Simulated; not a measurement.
# CaZnC2O6 (R-3): C_Zn, q = +1, part 2 of 2

Wanted: the geometry of C_Zn at charge +1 in CaZnC2O6 (R-3), and the states that it brings. We take a cell of 80 host atoms with 1 Zn taken out and 1 C put in.

Plane-wave PAW DFT, PBEsol; relaxation and single points of a defect supercell at fixed charge in a uniform background.

So far: Set-up; Geometry, PBEsol.

**2. Geometry, PBEsol (continued)**

Level of this step: plane-wave PAW DFT, PBEsol; relaxation of all atoms of a defect supercell at fixed charge in a uniform background.

Relaxation path:

```csv
step,energy less that of the first step (eV),largest force component (eV/Å)
1,0.0000,5.7742
2,-0.9146,3.1692
3,-2.9794,2.1663
4,-3.5047,2.2005
5,-3.7196,2.1928
6,-4.0765,1.7353
7,-4.6026,1.2515
8,-5.0461,1.9121
9,-5.2245,1.8085
10,-5.6773,1.0516
11,-6.0000,1.5147
12,-6.2485,0.6621
13,-6.2811,0.8713
14,-6.1106,0.6399
15,-6.3210,0.3420
16,-6.3253,0.1241
17,-6.3282,0.0875
18,-6.3290,0.0307
19,-6.3295,0.0304
20,-6.3298,0.0214
21,-6.3299,0.0160
```

Relaxation step 14 was tried and not accepted.

The atoms that moved most (Å, from the sites as typed, ahead of the random displacement, the mean shift of all atoms taken out):

```csv
atom,dx,dy,dz,length
C12,-0.148,0.789,0.332,0.869
O15,-0.010,-0.219,-0.458,0.508
O78,-0.419,-0.114,-0.263,0.507
O18,0.348,0.131,-0.250,0.448
O16,0.092,-0.105,0.414,0.437
O19,-0.104,-0.149,0.394,0.434
O20,-0.368,0.123,-0.071,0.394
O80,0.289,-0.131,0.212,0.382
```

The largest force component ends at 0.0160 eV/Å, within the tolerance of 0.02 eV/Å. The energy fell by 6.33 eV, counted from the randomly displaced start.

Neighbours of C12 at the end:

```csv
atom,distance (Å)
O20,1.367
O18,1.380
O16,1.387
C34,2.382
C3,2.432
C54,2.539
O29,2.630
O47,2.894
O19,2.918
```

Among the atoms that came to bonding distance: O16–C12 1.39 Å (from 2.10); O18–C12 1.38 Å (from 2.10); O20–C12 1.37 Å (from 2.10).

**3. Single point on the relaxed structure**

The relaxed structure is kept and the sampling changed to a 2×2×2 shifted mesh. This run also reports how far each state near the gap is spread, and the spin density at the nuclei.

The sampling is now a 2×2×2 shifted mesh.

Input file qp1_M1.point/input.yaml:

```yaml
crystal:
  checkpoint: "../qp1_M1.relax.run"
  host: checkpoint
total_charge: 1
basis:
  ecutwfc: 420
  xc_grid: 2
hamiltonian:
  xc: pbesol
kpoints:
  mp_grid: { grid: [2, 2, 2], shift: [0.5, 0.5, 0.5] }
magnetization:
  spin_polarized: true
  initial_magnetization: 1
  spin_locking: { lock_magnetization: hard }
scf:
  occupations: { method: fermi_dirac, width: 0.01 }
  max_iter: 60
output:
  forces: true
  eigenvalues: true
  charged_corrections:
    epsilon: [3.38, 3.38, 2.61]
    static_epsilon: [10.54, 10.54, 8.61]
    defect_position: [0.25, 0.25, 0.75]
  eigenstates: { localisation: true }
  populations: true
  efg: {}
checkpoint:
  read: "../qp1_M1.relax.run"
  write: "../qp1_M1.point.run"
  compress: false
  write_wavefunctions: false
  write_every: 100000
```

Command:

```
dft run input.yaml --threads 4 --pin off --max-ram 7536MiB --backend cpu --events-out ev --progress --plain --runs-dir out
```

Numbers of over 12 decimals in the logs are rounded to 6 here.

Output:

```text
[...]
crystal.checkpoint: the structure is that of <dir>, a `relax` run, at its step 21: its result, under pbesol at a charge of 1 e; 80 atoms read, 0 with a starting moment; crystal.structure_sha256 for this input is
[...]
Crystal: 80 atoms, lattice volume = 851.613 Å³
Basis set: ecut = 420 eV, 16631 PW (Γ), exchange–correlation on 162×162×162 points (8 copies of the dense FFT grid, shifted against one another)
Bands: 340, of which v1, the nominal top of the filled ones, is band 260 counted from 1 (259 counted from 0)
Symmetry: 1 space group operations
[...]
k-points: 4 of 8 (time reversal used)
[...]
Stability of the state it starts from, as read at its close in the collinear treatment: not read negative (Ritz values of 1 − χ₀K, real part plus size of imaginary part, from 1.0 to 1.6, by its mixing steps under no symmetry); [...]
Starting moments: Σ|m| = 1 μB on 80 of 80 sites; this step starts from the density that it was given
[...]
iter 1 solved again at ethr=4.64e-7 eV; its pass at ethr=3.10e-3 eV (dr2=2.41e-3 eV) is discarded
[...]
SCF iter   7: F=-68461.491694 eV  HF=-68461.491694 eV  |F-HF|=1.55e-8  |Δ(HF+E_count)|=   9.14e-8  Δρ=1.12e-6 (↑1.05e-6 ↓1.12e-6)  dr2=3.50e-8  dr2_m=2.83e-10  M=1.000 μB ∫|m|=1.046 μB  ethr=1.93e-11  ⟨swp⟩=10.1  Hψ=11754  notcnv=0
SCF 1 converged in 7 iterations: F = -68461.491694 eV  dr2 = 3.50e-8
[...]
SCF converged after 7 iterations
[...]
Magnetization: 1.0000 μB (260.0000 up, 259.0000 down)
Absolute magnetization: 1.0494 μB (∫|ρ↑−ρ↓|, with the PAW one-centre terms)
[...]
Per-site moments (μB) at R_I (Å): [(5.411978961369124e-6, 0.930097), (5.69284863169306e-6, 0.850989), (0.00401217, 0.512306), [... 77 left out ...]
Free energy (F): -68461.491694 eV
[...]
Internal energy: -68461.491694 eV  (E = F + TS)
E sigma→0 (E₀):  -68461.491694 eV
Fermi energy:    7.257784 (↑ 7.860372, ↓ 6.865578) eV
[...]
--- Forces (eV/Å), atoms counted from 1 ---
  atom   1  Ca     0.00183575     0.00172616    -0.01057021
  atom   2  Zn     0.00263140    -0.00211626     0.00246952
  atom   3  C     -0.01747552    -0.00624020    -0.00294857
  [... 8 atoms left out ...]
  atom  12  C      0.00793678     0.00955875    -0.00795207
  [... 2 atoms left out ...]
  atom  15  O      0.00770967     0.00019731     0.02387533
  atom  16  O     -0.00389019     0.00714733    -0.02282701
  atom  17  O      0.01369667    -0.00992056     0.01247329
  atom  18  O     -0.02375940    -0.00297325     0.04376221
  atom  19  O      0.00886554    -0.00887499    -0.03062849
  atom  20  O      0.00479371     0.00653700    -0.00565968
  [... 33 atoms left out ...]
  atom  54  C     -0.00499638    -0.01257941    -0.00273086
  [... 23 atoms left out ...]
  atom  78  O      0.00416754    -0.01261681     0.02398570
  [... 2 atoms left out ...]
  max |Σ_I F_I| component: 2.53e-4 eV/Å
--- PAW observables at the nuclei: V_zz in 10²¹ V/m², potentials from the cell's mean, atoms counted from 1 ---
  [... 4 lines on atoms farther from the defect left out ...]
  atom   3  C  V_zz =    -2.454867   η = 0.5915   by run symmetry: allowed
            electrostatic potential = -408.727613 V   contact ρ = 860.159264 e/Å³   contact ρ_s (e/Å³): all electrons +0.057514, valence +0.065556
  [... 16 lines on atoms farther from the defect left out ...]
  atom  12  C  V_zz =    -4.826219   η = 0.0862   by run symmetry: allowed
[...]
atom  15  O  V_zz =   -11.465792   η = 0.7698   by run symmetry: allowed
[...]
atom  16  O  V_zz =   +16.321526   η = 0.7626   by run symmetry: allowed
[...]
atom  17  O  V_zz =   -11.654787   η = 0.6964   by run symmetry: allowed
[...]
atom  18  O  V_zz =   +16.554719   η = 0.6680   by run symmetry: allowed
[...]
atom  19  O  V_zz =   -11.487092   η = 0.7670   by run symmetry: allowed
[...]
atom  20  O  V_zz =   +16.338335   η = 0.7679   by run symmetry: allowed
[...]
atom  54  C  V_zz =    -2.798158   η = 0.2324   by run symmetry: allowed
[...]
atom  78  O  V_zz =   -11.655824   η = 0.7215   by run symmetry: allowed
[...]
F Makov-Payne    = n/a  (the rows are of the electrons' constant alone; dft place-levels tells what screens the charge)
[...]
--- Band table (eV; the first three rows and the last of 8) ---
[...]
[... further k-points left out ...]
--- Löwdin populations: 80 sites ---
  site symbol       q [e]    m [muB]
     0     Ca      8.2912    -0.0000
     1     Zn     10.4969     0.0000
     2      C      3.3062     0.0134
  [... 8 atoms left out ...]
    11      C      3.4685     0.7256
  [... 2 atoms left out ...]
    14      O      6.5701     0.0046
    15      O      6.3015     0.0664
    16      O      6.5640     0.0031
    17      O      6.2895     0.0133
    18      O      6.5661     0.0057
    19      O      6.3446     0.0621
  [... 33 atoms left out ...]
    53      C      3.2916     0.0042
  [... 23 atoms left out ...]
    77      O      6.5087     0.0033
  [... 2 atoms left out ...]
  spilling = 0.010515 (of n_electrons = 519.000000)
```

Wall time 86 s (4 threads of Intel Xeon 6975P-C (Granite Rapids), shared host); peak memory 5.8 GiB.

Under PBEsol at a 2×2×2 shifted mesh the largest force component on this structure is 0.05 eV/Å.

From eigenstates.tsv, first k-point; energies on the run's zero. The participation number counts the atoms that a state is spread over, of 80; bands count from 0.

```csv
spin,band,energy (eV),occupation,participation,largest share on,share
down,253,5.279,1.00,12.1,O19,0.20
down,254,5.380,1.00,28.9,O15,0.09
down,255,5.410,1.00,22.9,O17,0.12
down,256,5.484,1.00,27.8,O66,0.08
down,257,5.526,1.00,25.7,O60,0.08
down,258,5.550,1.00,16.5,O17,0.16
down,259,8.193,0.00,3.1,C12,0.55
down,260,9.422,0.00,17.7,C3,0.17
down,261,9.800,0.00,38.8,C3,0.07
down,262,9.963,0.00,17.9,C3,0.15
down,263,10.029,0.00,10.0,C54,0.21
up,254,5.376,1.00,28.1,O15,0.09
up,255,5.405,1.00,20.5,O17,0.14
up,256,5.481,1.00,26.1,O66,0.08
up,257,5.524,1.00,24.2,O60,0.08
up,258,5.546,1.00,17.2,O17,0.15
up,259,6.319,1.00,3.8,C12,0.48
up,260,9.385,0.00,16.9,C3,0.17
up,261,9.783,0.00,32.9,C3,0.11
up,262,9.924,0.00,23.2,C3,0.14
up,263,9.984,0.00,6.8,C54,0.31
up,264,10.213,0.00,31.4,C34,0.11
```

Under PBEsol at the first k-point of a 2×2×2 shifted mesh, the highest filled state is spin up, spread over 4 of 80 atoms, and the lowest empty one, 1.87 eV above it, is spin down, spread over 3 of 80 atoms.

Valence electrons by atom (Löwdin), nearest atoms first, with the excess over far atoms of the same element, which can also hold differences between inequivalent host sites (the log counts sites from 0):

```csv
atom,distance from the centre (Å),electrons,excess
C12,0.87,3.468,0.165
O18,1.71,6.289,-0.358
O16,1.77,6.302,-0.346
O20,1.97,6.345,-0.303
O17,2.32,6.564,-0.083
O15,2.43,6.570,-0.077
O19,2.43,6.566,-0.081
C54,2.80,3.292,-0.012
```

The largest moments in the atoms' spheres: C12 0.29, O16 0.05, O20 0.05, O18 0.02, C34 0.01, O25 0.01 μB.

Isotropic hyperfine couplings from the contact spin densities (Fermi contact term with core polarisation, no dipolar part), the largest:

```csv
atom,isotope,distance from the centre (Å),contact spin density (e/Å³),A (MHz)
C12,13C,0.87,3.29,548.2
O18,17O,1.71,1.04,-93.8
O16,17O,1.77,0.525,-47.2
C34,13C,2.97,0.273,45.4
C54,13C,2.80,0.0855,14.2
C3,13C,2.96,0.0575,9.6
O19,17O,2.43,0.0949,-8.5
O25,17O,3.95,0.0770,-6.9
O15,17O,2.43,0.0462,-4.1
O20,17O,1.97,0.0384,-3.4
```

**4. Outcome**

```json
{
  "charge": "+1",
  "total moment": "1.00 μB, locked in the input",
  "energy gained in the first finished relaxation of this state as set up": "6.33 eV, from the randomly displaced start",
  "largest displacement from the ideal sites": "0.87 Å",
  "neighbours of C12": "O 1.37, O 1.38, O 1.39, C 2.38, C 2.43, C 2.54 Å",
  "move of C12 off its site": "0.87 Å",
  "highest filled state at the first k-point": "spin up, spread over 4 of 80 atoms",
  "lowest empty state at the first k-point": "1.87 eV above it, spin down, spread over 3 of 80 atoms",
  "largest contact hyperfine coupling": "548 MHz (13C, C12)"
}
```

What this shows: At charge +1 the cell relaxes by 6.33 eV from its start (a figure that depends in part on that start) in its first finished relaxation; after the last one (PBEsol) atoms stand up to 0.87 Å from the ideal sites; at the first k-point the highest filled state is spread over 4 of 80 atoms and the lowest empty one lies 1.87 eV above it. The energy fell by 6.330 eV from the randomly displaced start; against the sites as typed, C12 ends farthest off, by 0.87 Å, once the mean shift is taken out. C12 ends 0.87 Å from where it was put, so the defect's name tells the start alone. Limits: PBEsol makes the gap too small and tends to spread out bound carriers.

[Logs are printed without paths, hosts, clocks, repeated set-up lines and the standing remarks that a program may print on its own settings, such as how far it seeks lower states.]

[Hosts, paths, dates, database ids (printed as entryN), source tags and the programs' standing remarks are cut or masked in the printed files.]

[A defect's name tells the site on which it was built; relaxed atoms can leave that site.]

[For some hosts the program warned that the k-mesh of the response run may be too coarse for force constants and the static dielectric constant; such warnings are not shown here.]
